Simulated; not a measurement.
**V_C in SiC (F-43m), charge −1**

One charge state (−1) of a vacancy in SiC (F-43m), run in a cell of 54 host atoms with 1 C taken out.

Calculated with an electronic-structure code; plane-wave PAW DFT, r2SCAN; relaxation and single points of a defect supercell at fixed charge in a uniform background.

### 1. The starting structure

The cell holds 53 atoms: 27 Si and 26 C. Its edges and angles: a = 9.519 Å, b = 9.519 Å, c = 9.519 Å, α = 60.0°, β = 60.0°, γ = 60.0°. It derives from SiC (space group F-43m). Nearest the centre at fractional (0.417, 0.417, 0.417): Si27 at 1.94 Å, Si44 at 1.94 Å, Si28 at 1.94 Å, Si32 at 1.94 Å, C24 at 3.17 Å, C26 at 3.17 Å, C45 at 3.17 Å, C16 at 3.17 Å. The cell carries charge −1.

The host's dielectric constants go in as inputs: 7.06 for the electrons alone, 10.43 with the ions, computed on the host (DFPT, PBEsol, on the r2SCAN cell), and a cell off the functional's own equilibrium shifts the ionic part.

The relaxed host is scaled by +3.0 % along all axes; the dielectric constants are those of the unstrained host.

The cell's shortest repeat is 9.5 Å.

The run is spin-polarised, with the moment locked to 1 μB.

### 2. Relaxing the atoms, r2SCAN

Random displacements of about 0.05 Å break the site symmetry at the start, so that the relaxation can reach a distorted minimum if there is one. Forces are taken on a 2×2×2 shifted mesh. The cell holds 1 electron more than the neutral one, with a uniform background that keeps it neutral on the whole. The electron count is odd, so at least one spin is unpaired; this run locks the moment at 1 μB.

Contents of qm1_M1.relax/input.yaml:

```yaml
crystal:
  lattice:
    - [0.0, 6.73093539, 6.73093539]
    - [6.73093539, 0.0, 6.73093539]
    - [6.73093539, 6.73093539, 0.0]
  atoms:
    - { symbol: Si, position: [0.0, 0.0, 0.0] }
    - { symbol: C, position: [0.08333333, 0.08333333, 0.08333333] }
    - { symbol: Si, position: [0.0, 0.0, 0.33333333] }
    - { symbol: C, position: [0.08333333, 0.08333333, 0.41666667] }
    - { symbol: Si, position: [0.0, 0.0, 0.66666667] }
    - { symbol: C, position: [0.08333333, 0.08333333, 0.75] }
    - { symbol: Si, position: [0.0, 0.33333333, 0.0] }
    - { symbol: C, position: [0.08333333, 0.41666667, 0.08333333] }
    - { symbol: Si, position: [0.0, 0.33333333, 0.33333333] }
    - { symbol: C, position: [0.08333333, 0.41666667, 0.41666667] }
    - { symbol: Si, position: [0.0, 0.33333333, 0.66666667] }
    - { symbol: C, position: [0.08333333, 0.41666667, 0.75] }
    - { symbol: Si, position: [0.0, 0.66666667, 0.0] }
    - { symbol: C, position: [0.08333333, 0.75, 0.08333333] }
    - { symbol: Si, position: [0.0, 0.66666667, 0.33333333] }
    - { symbol: C, position: [0.08333333, 0.75, 0.41666667] }
    - { symbol: Si, position: [0.0, 0.66666667, 0.66666667] }
    - { symbol: C, position: [0.08333333, 0.75, 0.75] }
    - { symbol: Si, position: [0.33333333, 0.0, 0.0] }
    - { symbol: C, position: [0.41666667, 0.08333333, 0.08333333] }
    - { symbol: Si, position: [0.33333333, 0.0, 0.33333333] }
    - { symbol: C, position: [0.41666667, 0.08333333, 0.41666667] }
    - { symbol: Si, position: [0.33333333, 0.0, 0.66666667] }
    - { symbol: C, position: [0.41666667, 0.08333333, 0.75] }
    - { symbol: Si, position: [0.33333333, 0.33333333, 0.0] }
    - { symbol: C, position: [0.41666667, 0.41666667, 0.08333333] }
    - { symbol: Si, position: [0.33333333, 0.33333333, 0.33333333] }
    - { symbol: Si, position: [0.33333333, 0.33333333, 0.66666667] }
    - { symbol: C, position: [0.41666667, 0.41666667, 0.75] }
    - { symbol: Si, position: [0.33333333, 0.66666667, 0.0] }
    - { symbol: C, position: [0.41666667, 0.75, 0.08333333] }
    - { symbol: Si, position: [0.33333333, 0.66666667, 0.33333333] }
    - { symbol: C, position: [0.41666667, 0.75, 0.41666667] }
    - { symbol: Si, position: [0.33333333, 0.66666667, 0.66666667] }
    - { symbol: C, position: [0.41666667, 0.75, 0.75] }
    - { symbol: Si, position: [0.66666667, 0.0, 0.0] }
    - { symbol: C, position: [0.75, 0.08333333, 0.08333333] }
    - { symbol: Si, position: [0.66666667, 0.0, 0.33333333] }
    - { symbol: C, position: [0.75, 0.08333333, 0.41666667] }
    - { symbol: Si, position: [0.66666667, 0.0, 0.66666667] }
    - { symbol: C, position: [0.75, 0.08333333, 0.75] }
    - { symbol: Si, position: [0.66666667, 0.33333333, 0.0] }
    - { symbol: C, position: [0.75, 0.41666667, 0.08333333] }
    - { symbol: Si, position: [0.66666667, 0.33333333, 0.33333333] }
    - { symbol: C, position: [0.75, 0.41666667, 0.41666667] }
    - { symbol: Si, position: [0.66666667, 0.33333333, 0.66666667] }
    - { symbol: C, position: [0.75, 0.41666667, 0.75] }
    - { symbol: Si, position: [0.66666667, 0.66666667, 0.0] }
    - { symbol: C, position: [0.75, 0.75, 0.08333333] }
    - { symbol: Si, position: [0.66666667, 0.66666667, 0.33333333] }
    - { symbol: C, position: [0.75, 0.75, 0.41666667] }
    - { symbol: Si, position: [0.66666667, 0.66666667, 0.66666667] }
    - { symbol: C, position: [0.75, 0.75, 0.75] }
  host:
    repeats: [3, 3, 3]
    atoms:
      - { symbol: Si, position: [0.0, 0.0, 0.0] }
      - { symbol: C, position: [0.25, 0.25, 0.25] }
total_charge: -1
basis:
  ecutwfc: 500
  xc_grid: 2
hamiltonian:
  xc: r2scan
  pseudopotentials: { kind: paw, paw: { folder: soft_1 } }
kpoints:
  mp_grid: { grid: [2, 2, 2], shift: [0.5, 0.5, 0.5] }
magnetization:
  spin_polarized: true
  initial_magnetization: 1
  spin_locking: { lock_magnetization: hard }
scf:
  occupations: { method: fixed }
  max_iter: 60
output:
  forces: true
  charged_corrections:
    epsilon: 7.06
    static_epsilon: 10.43
    defect_position: [0.416667, 0.416667, 0.416667]
relax:
  f_tol: 0.02
  max_steps: 80
  random_displacement: { amplitude: 0.05, seed: 5752 }
checkpoint:
  write: "../qm1_M1.relax.run"
  compress: false
  write_wavefunctions: true
  write_every: 100000
```

The run is started by

```sh
> dft run input.yaml --threads 4 --pin off --max-ram 7536MiB --backend cpu --events-out ev --progress --plain --runs-dir out
```

Numbers of over 12 decimals in the logs are rounded to 6 here.

What it wrote:

```text
[... repeated set-up lines and file paths are left out, and long positions are rounded to six places ...]
Warning: This run holds its total moment fixed (magnetization.spin_locking.lock_magnetization: hard) and mixes its density by anderson or broyden (scf.mixing.algorithm, typed or taken by auto). [...]
Engine: dft, aarch64-unknown-linux-gnu
Pseudopotentials: kind: paw
Pseudopotential: Si, paw, valence charge 4, recommended cutoff 500 eV (meta_gga), soft_1/Si.paw
Pseudopotential: C, paw, valence charge 4, recommended cutoff 500 eV (meta_gga), soft_1/C.paw
Functional definition: r2SCAN
  parameter k0 = 0.174
  parameter k1 = 0.065
  parameter a1 = 4.9479
  exchange = r2scan_x(k0 = k0, k1 = k1, a1 = a1)
  correlation = r2scan_c
Crystal: 53 atoms, lattice volume = 609.897 Å³
Basis set: ecut = 500 eV, 15473 PW (Γ), exchange–correlation on 144×144×144 points (8 copies of the dense FFT grid, shifted against one another)
Bands: 160, of which v1, the nominal top of the filled ones, is band 107 counted from 1 (106 counted from 0)
Symmetry: 1 space group operations
k-points: 4 of 8 (time reversal used)
Non-local potential: Si, projectors of the file, l = 0: 2, l = 1: 2, l = 2: 1
Non-local potential: C, projectors of the file, l = 0: 2, l = 1: 2, l = 2: 1
PAW form: soft (Blöchl's): semilocal exchange-correlation on the pseudo side does not see the compensation charge
PAW frozen core: Si, regenerated for the run's functional (the file was generated under x = pbe(κ = 0.804, μ = 0.219515), c = pbe(β = 0.066725))
PAW frozen core: C, regenerated for the run's functional (the file was generated under x = pbe(κ = 0.804, μ = 0.219515), c = pbe(β = 0.066725))
PAW one-centre angular grid: Si, 302 points (default); XC on 160 Gauss nodes
PAW one-centre angular grid: C, 302 points (default); XC on 219 of its mesh's 2255 points in the sphere
Initial density: superposition of atomic densities (chi_scale 0.1, normalization cell)
Starting moments: Σ|m| = 1 μB on 53 of 53 sites
Initial wavefunctions: pseudopotential atomic-orbital guess
Functional: x = r2scan, c = r2scan; τ floored in thin density (d = 2e-4 eV/Å³)
SCF iter   1: F=—  HF=-23824.625063 eV  |F-HF|=—  |Δ(HF+E_count)|=         —  Δρ=6.25e-2 (↑6.15e-2 ↓6.25e-2)  dr2=1.24e2  dr2_τ=2.99e0  dr2_m=1.00e-2  M=1.000 μB ∫|m|=1.000 μB  β_m=1.20  ethr=3.10e-3  ⟨swp⟩=5.0  Hψ=4464  notcnv=0  defer=404
preconditioner: auto → Resta (q_TF=auto, 2.290 Å⁻¹)  ε∞=4.0  [insulator: Δε(μ)=0.055 eV  Ē_g=12.657 eV  n_scr=136 (ndim 8)  ℏωp=21.9 eV  f_vac=0.000  ε∞_Penn≈4.0]
spin=Collinear: Resta preconditioning applied to the charge; magnetization (m = ρ↑ − ρ↓) channel mixes plain (no charge-response kernel on spin).
SCF iter   2: F=—  HF=-23800.700981 eV  |F-HF|=—  |Δ(HF+E_count)|=    2.39e1  Δρ=3.56e-2 (↑3.56e-2 ↓3.56e-2)  dr2=3.85e1  dr2_τ=1.62e-1  dr2_m=1.11e-3  M=1.000 μB ∫|m|=1.028 μB  β_m=1.20  ethr=3.10e-3  ⟨swp⟩=3.0  Hψ=2249  notcnv=0  defer=406  κ⁻¹=1.0e0(r=1)
SCF iter   3: F=—  HF=-23794.155539 eV  |F-HF|=—  |Δ(HF+E_count)|=    6.55e0  Δρ=1.46e-2 (↑1.46e-2 ↓1.45e-2)  dr2=3.61e0  dr2_τ=1.47e-2  dr2_m=4.27e-4  M=1.000 μB ∫|m|=1.102 μB  β_m=1.20  ethr=3.10e-3  ⟨swp⟩=3.0  Hψ=2240  notcnv=0  defer=406  κ⁻¹=5.7e-2(r=2)
SCF iter   4: F=—  HF=-23794.483097 eV  |F-HF|=—  |Δ(HF+E_count)|=   3.28e-1  Δρ=9.70e-3 (↑9.68e-3 ↓9.70e-3)  dr2=1.38e0  dr2_τ=6.46e-3  dr2_m=7.94e-5  M=1.000 μB ∫|m|=1.123 μB  β_m=1.20  ethr=1.69e-3  ⟨swp⟩=1.8  Hψ=1384  notcnv=0  defer=403  κ⁻¹=4.4e-3(r=3)
SCF iter   5: F=—  HF=-23794.717880 eV  |F-HF|=—  |Δ(HF+E_count)|=   2.35e-1  Δρ=1.21e-3 (↑1.21e-3 ↓1.07e-3)  dr2=4.84e-2  dr2_τ=2.84e-4  dr2_m=3.45e-4  M=1.000 μB ∫|m|=1.147 μB  β_m=1.20  ethr=6.50e-4  ⟨swp⟩=3.0  Hψ=1776  notcnv=0  defer=410  κ⁻¹=6.1e-5(r=4)
SCF iter   6: F=—  HF=-23794.718256 eV  |F-HF|=—  |Δ(HF+E_count)|=   3.75e-4  Δρ=6.80e-4 (↑6.80e-4 ↓6.67e-4)  dr2=9.76e-3  dr2_τ=7.43e-5  dr2_m=6.06e-5  M=1.000 μB ∫|m|=1.133 μB  β_m=1.20  ethr=2.27e-5  ⟨swp⟩=3.0  Hψ=1600  notcnv=0  defer=412  κ⁻¹=5.8e-5(r=5)
SCF iter   7: F=—  HF=-23794.721884 eV  |F-HF|=—  |Δ(HF+E_count)|=   3.63e-3  Δρ=4.21e-4 (↑4.21e-4 ↓3.80e-4)  dr2=3.02e-3  dr2_τ=1.29e-5  dr2_m=6.62e-5  M=1.000 μB ∫|m|=1.132 μB  β_m=1.20  ethr=4.58e-6  ⟨swp⟩=2.9  Hψ=1914  notcnv=0  defer=412  κ⁻¹=5.9e-6(r=6)
SCF iter   8: F=—  HF=-23794.723910 eV  |F-HF|=—  |Δ(HF+E_count)|=   2.03e-3  Δρ=1.99e-4 (↑1.99e-4 ↓1.78e-4)  dr2=9.31e-4  dr2_τ=3.51e-6  dr2_m=4.90e-5  M=1.000 μB ∫|m|=1.155 μB  β_m=1.20  ethr=1.42e-6  ⟨swp⟩=3.0  Hψ=1814  notcnv=0  defer=412  κ⁻¹=1.1e-6(r=7)
SCF iter   9: F=—  HF=-23794.724971 eV  |F-HF|=—  |Δ(HF+E_count)|=   1.06e-3  Δρ=1.41e-4 (↑1.41e-4 ↓9.45e-5)  dr2=3.08e-4  dr2_τ=9.44e-7  dr2_m=3.91e-5  M=1.000 μB ∫|m|=1.186 μB  β_m=1.20  ethr=4.37e-7  ⟨swp⟩=3.0  Hψ=1976  notcnv=0  defer=412  κ⁻¹=4.6e-7(r=8)
SCF iter  10: F=—  HF=-23794.725834 eV  |F-HF|=—  |Δ(HF+E_count)|=   8.63e-4  Δρ=1.23e-4 (↑1.23e-4 ↓5.87e-5)  dr2=1.87e-4  dr2_τ=4.78e-7  dr2_m=2.85e-5  M=1.000 μB ∫|m|=1.221 μB  β_m=1.20  ethr=1.44e-7  ⟨swp⟩=3.1  Hψ=2534  notcnv=0  defer=412  κ⁻¹=3.3e-7(r=8)
SCF iter  11: F=—  HF=-23794.726613 eV  |F-HF|=—  |Δ(HF+E_count)|=   7.79e-4  Δρ=9.31e-5 (↑9.31e-5 ↓4.64e-5)  dr2=1.06e-4  dr2_τ=2.91e-7  dr2_m=1.46e-5  M=1.000 μB ∫|m|=1.266 μB  β_m=1.20  ethr=8.77e-8  ⟨swp⟩=4.0  Hψ=2441  notcnv=0  defer=412  κ⁻¹=2.6e-6(r=8)
SCF iter  12: F=—  HF=-23794.727032 eV  |F-HF|=—  |Δ(HF+E_count)|=   4.19e-4  Δρ=5.66e-5 (↑5.66e-5 ↓4.89e-5)  dr2=5.32e-5  dr2_τ=1.35e-7  dr2_m=7.01e-6  M=1.000 μB ∫|m|=1.309 μB  β_m=1.20  ethr=4.97e-8  ⟨swp⟩=4.0  Hψ=2439  notcnv=0  defer=412  κ⁻¹=3.0e-6(r=8)
SCF iter  13: F=—  HF=-23794.727164 eV  |F-HF|=—  |Δ(HF+E_count)|=   1.32e-4  Δρ=4.33e-5 (↑4.33e-5 ↓3.95e-5)  dr2=3.10e-5  dr2_τ=9.97e-8  dr2_m=5.09e-6  M=1.000 μB ∫|m|=1.317 μB  β_m=1.20  ethr=2.50e-8  ⟨swp⟩=3.1  Hψ=2171  notcnv=0  defer=412  κ⁻¹=9.4e-5(r=8)
SCF iter  14: F=—  HF=-23794.727287 eV  |F-HF|=—  |Δ(HF+E_count)|=   1.23e-4  Δρ=3.36e-5 (↑3.13e-5 ↓3.36e-5)  dr2=2.01e-5  dr2_τ=5.99e-8  dr2_m=3.17e-6  M=1.000 μB ∫|m|=1.331 μB  β_m=1.20  ethr=1.45e-8  ⟨swp⟩=3.5  Hψ=2464  notcnv=0  defer=412  κ⁻¹=2.2e-4(r=8)
SCF iter  15: F=—  HF=-23794.727433 eV  |F-HF|=—  |Δ(HF+E_count)|=   1.46e-4  Δρ=2.57e-5 (↑1.77e-5 ↓2.57e-5)  dr2=9.46e-6  dr2_τ=2.52e-8  dr2_m=1.38e-6  M=1.000 μB ∫|m|=1.355 μB  β_m=1.20  ethr=4.69e-9  ⟨swp⟩=3.0  Hψ=5306  notcnv=0  κ⁻¹=3.9e-4(r=8)
SCF iter  16: F=—  HF=-23794.727486 eV  |F-HF|=—  |Δ(HF+E_count)|=   5.33e-5  Δρ=1.77e-5 (↑1.56e-5 ↓1.77e-5)  dr2=4.69e-6  dr2_τ=1.73e-8  dr2_m=8.79e-7  M=1.000 μB ∫|m|=1.365 μB  β_m=1.20  ethr=4.44e-9  ⟨swp⟩=6.4  Hψ=4665  notcnv=0  κ⁻¹=1.4e-3(r=8)
[...]
SCF iter   5: F=—  HF=-23796.077180 eV  |F-HF|=—  |Δ(HF+E_count)|=   2.13e-4  Δρ=1.50e-5 (↑1.22e-5 ↓1.50e-5)  dr2=5.65e-6  dr2_τ=1.15e-8  dr2_m=1.60e-7  M=1.000 μB ∫|m|=1.104 μB  β_m=1.20  ethr=2.64e-8  ⟨swp⟩=2.6  Hψ=1723  notcnv=0  defer=374  κ⁻¹=1.4e-3(r=4)
SCF iter   6: F=—  HF=-23796.077183 eV  |F-HF|=—  |Δ(HF+E_count)|=   2.98e-6  Δρ=6.41e-6 (↑6.41e-6 ↓6.31e-6)  dr2=1.00e-6  dr2_τ=2.13e-9  dr2_m=3.09e-8  M=1.000 μB ∫|m|=1.104 μB  β_m=1.20  ethr=2.65e-9  ⟨swp⟩=3.0  Hψ=1766  notcnv=0  defer=374  κ⁻¹=5.5e-4(r=5)
SCF iter   7: F=—  HF=-23796.077183 eV  |F-HF|=—  |Δ(HF+E_count)|=   5.32e-7  Δρ=3.35e-6 (↑3.35e-6 ↓3.22e-6)  dr2=2.49e-7  dr2_τ=6.03e-10  dr2_m=3.55e-9  M=1.000 μB ∫|m|=1.104 μB  β_m=1.20  ethr=4.70e-10  ⟨swp⟩=3.0  Hψ=1672  notcnv=0  defer=376  κ⁻¹=1.4e-4(r=6)
SCF iter   8: F=—  HF=-23796.077183 eV  |F-HF|=—  |Δ(HF+E_count)|=   1.23e-7  Δρ=1.58e-6 (↑1.48e-6 ↓1.58e-6)  dr2=4.67e-8  dr2_τ=1.50e-10  dr2_m=1.14e-9  M=1.000 μB ∫|m|=1.104 μB  β_m=1.20  ethr=4.69e-11  ⟨swp⟩=4.8  Hψ=3729  notcnv=0  κ⁻¹=3.5e-5(r=7)
SCF iter   9: F=—  HF=-23796.077183 eV  |F-HF|=—  |Δ(HF+E_count)|=   3.57e-8  Δρ=7.38e-7 (↑6.67e-7 ↓7.38e-7)  dr2=9.03e-9  dr2_τ=3.33e-11  dr2_m=2.52e-10  M=1.000 μB ∫|m|=1.104 μB  β_m=1.20  ethr=2.19e-11  ⟨swp⟩=4.0  Hψ=3143  notcnv=0  κ⁻¹=8.2e-6(r=8)
SCF iter  10: F=-23796.077183 eV  HF=-23796.077183 eV  |F-HF|=1.15e-9  |Δ(HF+E_count)|=   8.15e-9  Δρ=3.34e-7 (↑3.32e-7 ↓3.34e-7)  dr2=1.97e-9  dr2_τ=7.09e-12  dr2_m=5.93e-11  M=1.000 μB ∫|m|=1.104 μB  ethr=4.24e-12  ⟨swp⟩=3.8  Hψ=2827  notcnv=0
SCF 15 converged in 10 iterations: F = -23796.077183 eV  dr2 = 1.97e-9
relax step  15: F+E_penalty+E_count = -23796.07718329 eV  Δ(F+E_penalty+E_count) = -4.999e-4 eV  max|allowed force component| = 1.973e-2 eV/Å  Δτ_max = 0.0124 Å  (10 SCF iters, accepted)
NSCF: frozen V_eff on 4 k-points
the band table was solved once a step of the walk had ended and its energy, with any forces and stress, was formed, with the checks that follow a solve (7632 applications of the Hamiltonian). They found nothing against the state; [...]
iter 1 solved again at ethr=1.00e-12 eV; its pass at ethr=3.10e-3 eV (dr2=1.97e-9 eV) is discarded
SCF iter   1: F=—  HF=-23796.077183 eV  |F-HF|=—  |Δ(HF+E_count)|=         —  Δρ=3.35e-7 (↑3.31e-7 ↓3.35e-7)  dr2=1.97e-9  dr2_τ=7.11e-12  dr2_m=5.92e-11  M=1.000 μB ∫|m|=1.104 μB  β_m=1.20  ethr=1.00e-12  ⟨swp⟩=2.0  Hψ=4174  notcnv=0
SCF iter   2: F=-23796.077183 eV  HF=-23796.077183 eV  |F-HF|=8.08e-10  |Δ(HF+E_count)|=  7.79e-10  Δρ=2.45e-7 (↑2.45e-7 ↓2.45e-7)  dr2=1.13e-9  dr2_τ=3.14e-12  dr2_m=7.66e-12  M=1.000 μB ∫|m|=1.104 μB  ethr=1.00e-12  ⟨swp⟩=2.4  Hψ=2166  notcnv=0
SCF 16 converged in 2 iterations: F = -23796.077183 eV  dr2 = 1.13e-9
NSCF: frozen V_eff on 4 k-points
the band table was solved once a step of the walk had ended and its energy, with any forces and stress, was formed, with the checks that follow a solve (4828 applications of the Hamiltonian). They found nothing against the state; [...]
SCF converged after 2 iterations
Stability not checked: this state was not tested for a lower state beside it, because the mixer in use, unlike msr1, does not test its closes by its own steps (another_mixer; see scf.mixing.algorithm and scf.lower_state_search)
Magnetization: 1.0000 μB (107.0000 up, 106.0000 down)
Absolute magnetization: 1.1065 μB (∫|ρ↑−ρ↓|, with the PAW one-centre terms)
Spin contamination: 0.0147 ħ² per cell (⟨S²⟩ above its minimum at these occupations)
Per-site moments (μB) at R_I (Å): [(0.000380043, 0.800864), (0.000239998, 0.799402), (0.00269819, 0.798734), [... 50 left out ...]
Free energy (F): -23796.077183 eV
Harris-Foulkes:  -23796.077183 eV  (|F-HF|=8.08e-10)
Internal energy: -23796.077183 eV  (E = F + TS)
E sigma→0 (E₀):  -23796.077183 eV
Fermi energy:    10.310920 (↑ 10.311519, ↓ 10.032841) eV
--- Per-component energies (eV) ---
  E_band       = 482.218515
  E_kinetic    = 3406.135677
  E_local      = -2740.976326  (includes V_loc(G=0)·N_el)
  E_nonlocal   = 1147.504055
  E_hartree    = 913.833846
  E_xc         = -2655.007177
  E_vxc        = -3066.705436  (∫ρ·V_xc dr)
  E_paw        = -16626.389689  (= ΣΔE_a)
  E_vpaw       = -234.888011  (= ΣTr[D̂ρ^β])
  E_aug_tail   = 0.000409  (compensation charges beyond the density's cutoff)
  E_vtau       = 143.480421  (kinetic-family band-sum trace: ∫τ·v_τ [+ j·A + Jᵃ·Aᵃ] dr)
  E_ewald      = -7238.470163
  E_core_change = -2.707815  (= ΣΔE_core)
  E_smearing   = -0.000000  (= −TS)
  E_closure    = -0.000000  (closes the sum)
  E_deformation_potential = -16.343566  (in the stress; not in F)
  Σ components = -23796.077183   (vs F -23796.077183, Δ=0.00e0)
--- Forces (eV/Å), atoms counted from 1 ---
  atom   1  Si    -0.00281248    -0.00582887    -0.00453588
  atom   2  C      0.00229674    -0.00061367    -0.00005102
  [... 7 atoms left out ...]
  atom  10  C     -0.00347088    -0.00620015    -0.00220546
  [... 1 atom left out ...]
  atom  12  C      0.00353964     0.00311303    -0.00352308
  [... 3 atoms left out ...]
  atom  16  C      0.00007143    -0.00373521     0.00857316
  [... 7 atoms left out ...]
  atom  24  C      0.00179882     0.00328363     0.00282007
  [... 1 atom left out ...]
  atom  26  C     -0.00121791     0.00302040    -0.00224300
  atom  27  Si     0.00877115    -0.00948264     0.01374913
  atom  28  Si    -0.00865282     0.01003272     0.00553966
  atom  29  C      0.00339864     0.00430504    -0.00453174
  [... 2 atoms left out ...]
  atom  32  Si     0.00439731     0.00654166    -0.01809422
  [... 11 atoms left out ...]
  atom  44  Si    -0.01970577    -0.01512966    -0.00676487
  [... 9 atoms left out ...]
  max |Σ_I F_I| component: 8.34e-3 eV/Å
--- Charged-cell corrections in eV (Makov–Payne, q = -1.000 e, ε = 10.430) ---
  F (periodic)     = -23796.077183  (uncorrected; the corrections below are reported, never added to it)
  E_corr1          = +0.235103  (monopole, q²α_M/2εL)
  F Makov-Payne    = -23795.842080  (F + E_corr1; no measured alignment; for a localised charge, not one spread in a band: unchecked)
  no potential alignment in this run, which stands beside a crystal: run the host's input off dft write-host-input, and read the two finished runs by dft place-levels (neither reads a slab, a wire or a sheet, whose cell leaves a vacuum)
--- Band table (eV; the first three rows and the last of 8) ---
  k-point 0 ↑: bands = ["-7.2101", "-6.2032", "-5.5988", "-5.5882", [... 152 left out ...] "16.0513", "16.1536", "16.1805", "16.4372"]
  k-point 1 ↑: bands = ["-6.8844", "-6.5275", "-6.1705", "-5.8960", [... 152 left out ...] "16.0365", "16.0634", "16.1645", "16.2232"]
  [... further k-points left out ...]
--- Relaxed structure (15 steps of the walk, 13 accepted, 0 SCFs on fresh bases) ---
  F+E_penalty+E_count = -23796.07718329 eV   max|allowed force component| = 1.973e-2 eV/Å
  atoms:
    - { symbol: Si, position: [-0.000546, 0.000414, 0.000333] }
    - { symbol: C, position: [0.082673, 0.083650, 0.083677] }
    [... 7 atoms left out ...]
    - { symbol: C, position: [0.078502, 0.416583, 0.417980] }
    [... 1 atom left out ...]
    - { symbol: C, position: [0.078301, 0.416827, 0.753304] }
    [... 3 atoms left out ...]
    - { symbol: C, position: [0.091890, 0.743941, 0.415413] }
    [... 7 atoms left out ...]
    - { symbol: C, position: [0.415824, 0.079219, 0.753336] }
    [... 1 atom left out ...]
    - { symbol: C, position: [0.415543, 0.416528, 0.083798] }
    - { symbol: Si, position: [0.328912, 0.329543, 0.342444] }
    - { symbol: Si, position: [0.328272, 0.329253, 0.665526] }
    - { symbol: C, position: [0.415499, 0.416457, 0.749243] }
    [... 2 atoms left out ...]
    - { symbol: Si, position: [0.360754, 0.653986, 0.325860] }
    [... 11 atoms left out ...]
    - { symbol: Si, position: [0.652609, 0.361747, 0.326236] }
    [... 9 atoms left out ...]
```

It took 19 min on 4 threads of Arm Neoverse V1, shared host; peak memory 3.4 GiB.

(Continued in part 2 of 2.)

[Logs are printed without paths, hosts, clocks, repeated set-up lines and the standing remarks that a program may print on its own settings, such as how far it seeks lower states.]

[Hosts, paths, dates, database ids (printed as entryN), source tags and the programs' standing remarks are cut or masked in the printed files.]

[A defect's name tells the site on which it was built; relaxed atoms can leave that site.]

[For some hosts the program warned that the k-mesh of the response run may be too coarse for force constants and the static dielectric constant; such warnings are not shown here.]
